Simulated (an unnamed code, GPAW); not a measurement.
# Polarisability and absorbance of two-dimensional BiS (model structure), part 2 of 2

A sheet has no bulk dielectric constant, so the results for BiS (model structure) are given per area. The structure is a model built here, which may or may not match a known phase. The cell is first relaxed with the unnamed code.

GPAW 26.7.0; DFT, PBE, plane-wave PAW (GPAW data sets), scalar-relativistic, RPA, optical limit.

So far: The structure; Relaxation.

**3. Ground state**

First the ground state: is it a metal or has it a gap?

This step: DFT, PBE, plane-wave PAW (GPAW data sets), scalar-relativistic, ground state (GPAW 26.7.0).

The cell differs from the one that the last finished run ended in (c 30.243 → 19.392 Å).

Input file gs.py:

```python
from ase import Atoms
from ase.dft.bandgap import bandgap
from gpaw import GPAW, PW, FermiDirac

atoms = Atoms(['Bi', 'Bi', 'S', 'S'],
              cell=[[4.02455485, -0.07623950, 0.00000000],
                    [0.12341558, 4.02338450, 0.00000000],
                    [0.00000000, 0.00000000, 19.39237210]],
              scaled_positions=[[0.98725036, 0.98725036, 0.58707173],
                                [0.45730755, 0.45730755, 0.41292827],
                                [0.99108000, 0.99108000, 0.43578950],
                                [0.45347791, 0.45347791, 0.56421050]],
              pbc=[True, True, False])
atoms.calc = GPAW(mode=PW(400), xc='PBE', kpts={'size': (6, 6, 1), 'gamma': True},
                  occupations=FermiDirac(0.05), maxiter=150, txt='gs.txt')
print('energy (eV)', atoms.get_potential_energy())
print('Fermi level (eV)', atoms.calc.get_fermi_level())
print('valence electrons', atoms.calc.get_number_of_electrons())
print('gap (eV)', bandgap(atoms.calc, output=None)[0])
print('direct gap (eV)', bandgap(atoms.calc, direct=True, output=None)[0])
atoms.calc.write('gs.gpw')
```

Run with:

```sh
$ OMP_NUM_THREADS=1 python gs.py
```

Numbers of over 12 decimals in the logs are rounded to 6 here.

The log of the run:

```text
__  _  _
 | _ |_)|_||  |
 |__||  | ||/\| - 26.7.0

Versions:
  Python: 3.12.14
  ASE:    3.29.0
  Numpy:  2.5.5
  Scipy:  1.18.1
  Libxc:  7.0.0

Input parameters:
  mode=PW(ecut=400.0),
  kpts=MonkhorstPack(size=(6, 6, 1), gamma=True),
  maxiter=150,
  occupations=Occupations(name='fermi-dirac', width=0.05, fixmagmom=False),
  xc=XC(name='PBE')

Diagonalizing LCAO Hamiltonian
Converting LCAO to pw mode

              Bi

       S
              S

       Bi

Atoms  # Å, Bohr magnetons
|   | symbol |        x |        y |         z |    initial magnetic moments |
| 0 |     Bi | 4.095085 | 3.896820 | 11.384713 | ( 0.0000,  0.0000,  0.0000) |
| 1 |     Bi | 1.896898 | 1.805059 |  8.007659 | ( 0.0000,  0.0000,  0.0000) |
| 2 |      S | 4.110971 | 3.911936 |  8.450992 | ( 0.0000,  0.0000,  0.0000) |
| 3 |      S | 1.881013 | 1.789943 | 10.941380 | ( 0.0000,  0.0000,  0.0000) |

Unit cell  # Å
| periodic |        x |         y |         z |   lengths |    angles |
|      yes | 4.024555 | -0.076240 |  0.000000 |  4.025277 | 90.000000 |
|      yes | 0.123416 |  4.023384 |  0.000000 |  4.025277 | 90.000000 |
|       no | 0.000000 |  0.000000 | 19.392372 | 19.392372 | 89.328285 |

Number of symmetries: 1
Symmetry operations  # r_c * U_cc + t_c -> r_c
|   | kind |            matrix            |
| 0 |  E   |  1, 0, 0,  0, 1, 0,  0, 0, 1 |

BZ-sampling:
  Number of BZ points: 36
  Number of IBZ points: 20

  Monkhorst-Pack size: [6, 6, 1]
  Monkhorst-Pack shift: [0.083333, 0.083333, 0.0]

K-points  # in reciprocal-cell coordinates
|     |                                coordinates |     weight |
|   0 | (  0.00000000,   0.00000000,   0.00000000) | 0.02777778 |
|   1 | (  0.00000000,   0.16666667,   0.00000000) | 0.05555556 |
|   2 | (  0.00000000,   0.33333333,   0.00000000) | 0.05555556 |
|   3 | (  0.00000000,   0.50000000,   0.00000000) | 0.02777778 |
|   4 | (  0.16666667,  -0.33333333,   0.00000000) | 0.05555556 |
|   5 | (  0.16666667,  -0.16666667,   0.00000000) | 0.05555556 |
|   6 | (  0.16666667,   0.00000000,   0.00000000) | 0.05555556 |
|   7 | (  0.16666667,   0.16666667,   0.00000000) | 0.05555556 |
|   8 | (  0.16666667,   0.33333333,   0.00000000) | 0.05555556 |
|   9 | (  0.16666667,   0.50000000,   0.00000000) | 0.05555556 |
| ... |                                            |            |
|  19 | (  0.50000000,   0.50000000,   0.00000000) | 0.02777778 |

Plane wave coefficients: 5755
Cutoff: 400.0 eV

Spin-components: 1 (collinear spins)
Bands:           26
Projectors:      22
Spin-degeneracy: 2
Datatype:        complex128

Parallelization:
  kpt:    1
  domain: 1
  band:   1

Density:
  Valence electrons: 42.0
  Components: 1
  Grid points: [20 20 90]
  Charge: 0.0  # |e|

Potential:
  Grid points: [20 20 90]

species:
  Bi:
    name:    Bismuth
    id:
    Z:       83.0
    valence: 15
    core:    68
    charge:  0.0  # [|e|]
    compensation charges:
      type: gauss
      rc: 0.38  # [Å]
      lmax: 2
    cutoffs:
      filter: 2.23  # [Å]
      core: 2.33  # [Å]
    projectors
    | kind |    occ | energy [eV] | rcut [Å] |
    |   6s |  2.000 |     -14.385 |    1.286 |
    |   6p |  3.000 |      -4.580 |    1.275 |
    |   5d | 10.000 |     -27.119 |    1.349 |
    |    s |        |      12.827 |    1.286 |
    |    p |        |      22.631 |    1.275 |
    |    d |        |       0.093 |    1.349 |

    Using partial waves for Bi as LCAO basis

  S:
    name:    Sulfur
    id:
    Z:       16.0
    valence: 6
    core:    10
    charge:  0.0  # [|e|]
    compensation charges:
      type: gauss
      rc: 0.24  # [Å]
      lmax: 2
    cutoffs:
      filter: 1.77  # [Å]
      core: 1.66  # [Å]
    projectors
    | kind |    occ | energy [eV] | rcut [Å] |
    |   3s |  2.000 |     -17.254 |    0.974 |
    |   3p |  4.000 |      -7.008 |    0.979 |
    |    s |        |       9.957 |    0.974 |
    |    p |        |      20.203 |    0.979 |
    |    d |        |       0.000 |    0.900 |

    Using partial waves for S as LCAO basis

Reference energy: -1191412.005700  # eV

eigensolver:
  PPCG
  Converge bands: occupied
  niter=2

density mixing:
  MSR1-Mixer
  Pratt-step length: 0.05
  Maximum mixing coefficient: 0.75
  Old densities: 10
  SVD Regularization: 0.005
  Good broyden scale: 1.0
  Trust region scale: 1.0
  Backstep threshold: 4.0
  History deletion threshold: 6.0
  Fourier metric: weight=20.0, sigma=0.015

occupation numbers:
  Fermi-Dirac:
    width: 0.0500  # eV

poisson solver:
  ecut: 3200.0  # eV

xc functional:
  name: PBE with 2 nearest neighbor stencil

convergence criteria:
- Maximum [total energy] change in last 3 cyles: 0.0005 eV / valence electron
- Maximum integral of absolute [dens]ity change: 0.0001 electrons / valence electron
- Maximum integral of absolute [eigenst]ate change: 4e-08 eV^2 / valence electron
maximum number of iterations: 150

SCF iterations
|iter     |      energy | eigst |  dens |
|iter:   1||  -18.104487 | -0.33 |       |
|iter:   2||  -17.951876 | -1.88 | -1.23 |
|iter:   3||  -17.495562 | -2.01 | -1.29 |
|iter:   4||  -17.499581 | -3.14 | -1.82 |
|iter:   5||  -17.501726c| -3.35 | -2.14 |
|iter:   6||  -17.502577c| -3.90 | -2.68 |
|iter:   7||  -17.500809c| -4.55 | -2.65 |
|iter:   8||  -17.500873c| -5.32 | -3.34 |
|iter:   9||  -17.500888c| -5.85 | -3.83 |
|iter:  10||  -17.500888c| -6.78 | -4.55c|
|iter:  11||  -17.500888c| -7.76c| -4.81c|

Converged in 11 steps
Energy contributions relative to reference atoms: (reference = -1191412.005700)

Energy contributions:
  Kinetic:          39.786097
  Coulomb:         -38.280066
  Zero:             -2.840897
  External:          0.000000
  Xc:              -16.161061
  Entropy:          -0.009922
  Spinorbit:         0.000000
  ----------------------------
  Free energy:     -17.505849
  Extrapolated:    -17.500888

dipole moment: (27.775309, 26.430558, 0.000008)  # |e|*Ang

Fermi level: -0.358
Eigenvalues  # (at kpt = [0.000, 0.000, 0.000])
| band index |      eig [eV] | occ [0-2] |
|          0 |       -24.096 |     2.000 |
|        ... |               |           |
|         13 |        -9.001 |     2.000 |
|         14 |        -5.429 |     2.000 |
|         15 |        -4.765 |     2.000 |
|         16 |        -4.727 |     2.000 |
|         17 |        -3.939 |     2.000 |
|         18 |        -3.906 |     2.000 |
|         19 |        -2.183 |     2.000 |
|         20 |        -1.288 |     2.000 |
|         21 |         1.326 |     0.000 |
|         22 |         2.009 |     0.000 |
|         23 |         2.847 |     0.000 |
|         24 |         3.049 |     0.000 |
|         25 |         3.318 |     0.000 |

No gap
No difference between direct/indirect transitions
vacuum-level: 3.669  # V

--- standard output ---
energy (eV) -17.500888
Fermi level (eV) -0.358250
valence electrons 42.0
gap (eV) 0.0
direct gap (eV) 0.0
```

Numbers from this step:

```
energy       : -17.50 eV
Fermi energy : -0.3582 eV
electrons    : 42
```

There are states at the Fermi level within the smearing, so the occupations stay smeared and the carriers get a Drude term.

**4. Bands for the response**

The response needs many more empty bands than the density does.

This step: DFT, PBE, plane-wave PAW (GPAW data sets), scalar-relativistic, bands at fixed density (GPAW 26.7.0).

Input file nscf.py:

```python
from ase.dft.bandgap import bandgap
from gpaw import GPAW, FermiDirac

calc = GPAW('gs.gpw').fixed_density(kpts={'size': (17, 17, 1), 'gamma': True}, nbands=47, convergence={'bands': 41},
                                    occupations=FermiDirac(0.05), txt='nscf.txt')
print('gap (eV)', bandgap(calc, output=None)[0])
print('direct gap (eV)', bandgap(calc, direct=True, output=None)[0])
calc.write('full.gpw', mode='all')
```

Run with:

```sh
$ OMP_NUM_THREADS=1 python nscf.py
```

The log of the run:

```text
Diagonalizing LCAO Hamiltonian
Converting LCAO to pw mode
convergence criteria:
- Maximum integral of absolute [eigenst]ate change: 4e-08 eV^2 / valence electron
maximum number of iterations: 150

SCF iterations
|iter     |      energy | eigst |  dens |
|iter:   1||             | +2.80 |       |
|iter:   2||             | +1.38 |       |
|iter:   3||             | +0.39 |       |
|iter:   4||             | -0.63 |       |
|iter:   5||             | -1.58 |       |
|iter:   6||             | -2.40 |       |
|iter:   7||             | -3.20 |       |
|iter:   8||             | -3.91 |       |
|iter:   9||             | -4.64 |       |
|iter:  10||             | -5.31 |       |
|iter:  11||             | -6.00 |       |
|iter:  12||             | -6.63 |       |
|iter:  13||             | -7.21 |       |
|iter:  14||             | -7.60c|       |
SCF steps: 14
  __  _  _
 | _ |_)|_||  |
 |__||  | ||/\| - 26.7.0

Versions:
  Python: 3.12.14
  ASE:    3.29.0
  Numpy:  2.5.5
  Scipy:  1.18.1
  Libxc:  7.0.0

Input parameters:
  mode=PW(ecut=400.0),
  convergence={'bands': 41},
  gpts=array([20, 20, 90]),
  kpts=MonkhorstPack(size=(17, 17, 1), gamma=True),
  maxiter=150,
  nbands=47,
  occupations=Occupations(name='fermi-dirac', width=0.05, fixmagmom=False),
  parallel={},
  xc=XC(name='PBE')

--- standard output ---
gap (eV) 0.0
direct gap (eV) 0.0
```

**5. Dielectric function, RPA**

Transitions between filled and empty bands, summed over the zone, give the optical response, so mesh, band count and broadening shape it.

The induced potential is part of this response.

This step: DFT, PBE, plane-wave PAW (GPAW data sets), scalar-relativistic, RPA, optical limit (GPAW 26.7.0).

Input file df.py:

```python
from gpaw.response.df import DielectricFunction

df = DielectricFunction('full.gpw', frequencies={'type': 'nonlinear', 'domega0': 0.03, 'omega2': 8},
                        ecut=50,
                        eta=0.2,
                        nbands=41,
                        truncation='2D',
                        rate=0.03,
                        txt='df.txt')
for direction in ['x', 'y', 'z']:
    df.get_polarizability(xc='RPA', direction=direction, filename=f'df_{direction}.csv')
```

Run with:

```sh
$ OMP_NUM_THREADS=1 python df.py
```

The log of the run:

```text
Using integrator: PointIntegrator
NonLinearFrequencyDescriptor(from 0.000 to 33.871 eV, 411 points)
Nonperiodic BCs:  [False False  True]
Using integrator: PointIntegrator
NonLinearFrequencyDescriptor(from 0.000 to 33.871 eV, 411 points)
Nonperiodic BCs:  [False False  True]
Using integrator: PointIntegrator

Calculating chi0 body with:
    Ground state adapter containing:
    Number of spins: 1
    Number of kpoints: 289
    Number of irreducible kpoints: 145
    Number of completely occupied states: 20
    Number of partially occupied states: 24

    Linear response parametrization:
    q_c: [0.0, 0.0, 0.0]
    Number of frequency points: 411
    Planewave cutoff: 50.0
    Number of bands: 41
    Number of planewaves: 267
    Broadening (eta): 0.2

Integrating chi0 body.

Symmetries of q_c:
    Direct symmetries (Uq -> q): 1
    Indirect symmetries (TUq -> q): 1
In total 2 allowed symmetries.

145 groups of equivalent kpoints. 49.826990% reduction.

Integral kind: spectral function

Calculating chi0 optical extensions with:
    Ground state adapter containing:
    Number of spins: 1
    Number of kpoints: 289
    Number of irreducible kpoints: 145
    Number of completely occupied states: 20
    Number of partially occupied states: 24

    Linear response parametrization:
    Number of frequency points: 411
    Planewave cutoff: 50.0
    Number of bands: 41
    Number of planewaves: 267
    Broadening (eta): 0.2
Integrating chi0 head and wings.

Symmetries of q_c:
    Direct symmetries (Uq -> q): 1
    Indirect symmetries (TUq -> q): 1
In total 2 allowed symmetries.

145 groups of equivalent kpoints. 49.826990% reduction.

Integral kind: spectral function wings

Calculating drude chi0 with:
    Number of frequency points:411
    Plasma frequency decay rate: 0.03 eV

    Ground state adapter containing:
    Number of spins: 1
    Number of kpoints: 289
    Number of irreducible kpoints: 145
    Number of completely occupied states: 20
    Number of partially occupied states: 24

Symmetries of q_c:
    Direct symmetries (Uq -> q): 1
    Indirect symmetries (TUq -> q): 1
In total 2 allowed symmetries.

145 groups of equivalent kpoints. 49.826990% reduction.

Integral kind: intraband
Plasma frequency:
[[2.43+0.j   0.  +0.26j 0.  +0.03j]
 [0.  +0.26j 2.43-0.j   0.  +0.03j]
 [0.  +0.03j 0.  +0.03j 0.  -0.j  ]]
```

Numbers from this step:

- strongest absorbance peak: 3.078 eV
- peak absorbance: 16.03 %

Absorbance of the free sheet, E ∥ x or y against photon energy; read off at these points:

| photon energy (eV) | absorbance of the free sheet, E ∥ x or y (%) |
| --- | --- |
| 0.500 | 7.53 |
| 0.750 | 9.68 |
| 1.000 | 11.3 |
| 1.250 | 9.42 |
| 1.500 | 7.81 |
| 1.750 | 6.23 |
| 2.000 | 5.78 |
| 2.250 | 8.10 |
| 2.500 | 11.8 |
| 2.750 | 13.9 |
| 3.000 | 15.8 |
| 3.098 | 16.0 |
| 3.250 | 15.4 |
| 3.500 | 13.9 |
| 3.750 | 12.4 |
| 4.000 | 11.0 |
| 4.250 | 9.87 |
| 4.500 | 8.61 |
| 4.750 | 7.44 |
| 5.000 | 7.46 |
| 5.250 | 7.35 |
| 5.500 | 6.81 |
| 5.750 | 7.43 |
| 6.000 | 8.25 |
| 6.250 | 7.53 |
| 6.500 | 6.81 |
| 6.750 | 6.35 |
| 7.000 | 5.79 |

The Im polarisability per area by photon energy; read off at these points:

| photon energy (eV) | E ∥ x or y (Å) | E ∥ z (Å) |
| --- | --- | --- |
| 0.40 | 28.0 | 0.00198 |
| 0.60 | 24.3 | 0.00330 |
| 0.80 | 22.1 | 0.00426 |
| 1.00 | 20.1 | 0.00570 |
| 1.20 | 14.6 | 0.00754 |
| 1.40 | 10.2 | 0.00953 |
| 1.60 | 7.59 | 0.0127 |
| 1.80 | 5.59 | 0.0176 |
| 2.00 | 4.82 | 0.0227 |
| 2.20 | 5.72 | 0.0301 |
| 2.40 | 7.58 | 0.0405 |
| 2.60 | 9.01 | 0.0592 |
| 2.80 | 9.38 | 0.0911 |
| 3.00 | 9.94 | 0.118 |
| 3.10 | 9.75 | 0.122 |
| 3.20 | 9.22 | 0.115 |
| 3.40 | 7.87 | 0.0844 |
| 3.60 | 6.79 | 0.0624 |
| 3.80 | 5.75 | 0.0523 |
| 4.00 | 4.86 | 0.0535 |
| 4.20 | 4.21 | 0.0636 |
| 4.40 | 3.63 | 0.0929 |
| 4.60 | 3.00 | 0.147 |
| 4.80 | 2.60 | 0.171 |
| 5.00 | 2.54 | 0.150 |
| 5.20 | 2.44 | 0.170 |
| 5.40 | 2.17 | 0.158 |
| 5.60 | 2.09 | 0.157 |
| 5.80 | 2.25 | 0.178 |
| 6.00 | 2.36 | 0.181 |
| 6.20 | 2.13 | 0.188 |
| 6.40 | 1.86 | 0.199 |
| 6.60 | 1.69 | 0.207 |
| 6.80 | 1.54 | 0.228 |
| 7.00 | 1.38 | 0.284 |

Re polarisability per area against photon energy:

| photon energy (eV) | E ∥ x or y (Å) | E ∥ z (Å) |
| --- | --- | --- |
| 0.50 | -15.7 | 0.515 |
| 0.75 | -5.12 | 0.517 |
| 1.00 | -5.62 | 0.521 |
| 1.25 | -7.17 | 0.526 |
| 1.50 | -4.76 | 0.532 |
| 1.75 | -2.55 | 0.540 |
| 2.00 | 0.404 | 0.548 |
| 2.25 | 2.82 | 0.558 |
| 2.50 | 2.73 | 0.571 |
| 2.75 | 1.25 | 0.578 |
| 3.00 | -0.426 | 0.550 |
| 3.25 | -2.60 | 0.503 |
| 3.50 | -3.37 | 0.501 |
| 3.75 | -3.70 | 0.523 |
| 4.00 | -3.63 | 0.552 |
| 4.25 | -3.41 | 0.585 |
| 4.50 | -3.23 | 0.612 |
| 4.75 | -2.72 | 0.569 |
| 5.00 | -2.24 | 0.552 |
| 5.25 | -2.16 | 0.544 |
| 5.50 | -1.84 | 0.541 |
| 5.75 | -1.52 | 0.554 |
| 6.00 | -1.69 | 0.545 |
| 6.25 | -1.89 | 0.549 |
| 6.50 | -1.80 | 0.550 |
| 6.75 | -1.70 | 0.563 |
| 7.00 | -1.59 | 0.563 |

The Im polarisability per area (E ∥ x or y) has a distinct peak at 3.02 eV.

**6. What came out**

```
strongest absorbance peak : 3.08 eV
peak absorbance           : 16.0 %
```

**Reading.** At this level (PBE, RPA) the BiS sheet is metallic or nearly so and absorbs 8.1 % of green light at normal incidence. In the base run the highest peak of the absorbance, the carriers’ rise at the lowest energies apart, is 16.0 % of normally incident light, at 3.08 eV (E ∥ x, up to 7 eV). The carriers' damping of 0.03 eV is typed, not computed; it shapes the response at the lowest energies. Spin-orbit coupling is left out although heavy atoms are present. The sum runs over mesh points, so small or evenly spaced maxima can still be ripples of the mesh. The curves end at 7 eV, about where the summed bands run out. GPAW gives the polarisability directly, with the Coulomb interaction cut off across the sheet. GPAW's carrier term has the form −ωp²/(ω + i·rate)², which damps like twice the rate and fails at low energy, so the curves leave the lowest energies out.

[Machine, clock and banner lines and Python warnings are left out of the logs.]

[Logs are printed without paths, hosts, clocks, repeated set-up lines and the standing remarks that a program may print on its own settings, such as how far it seeks lower states.]

[Hosts, paths, dates, database ids (printed as entryN), source tags and the programs' standing remarks are cut or masked in the printed files.]
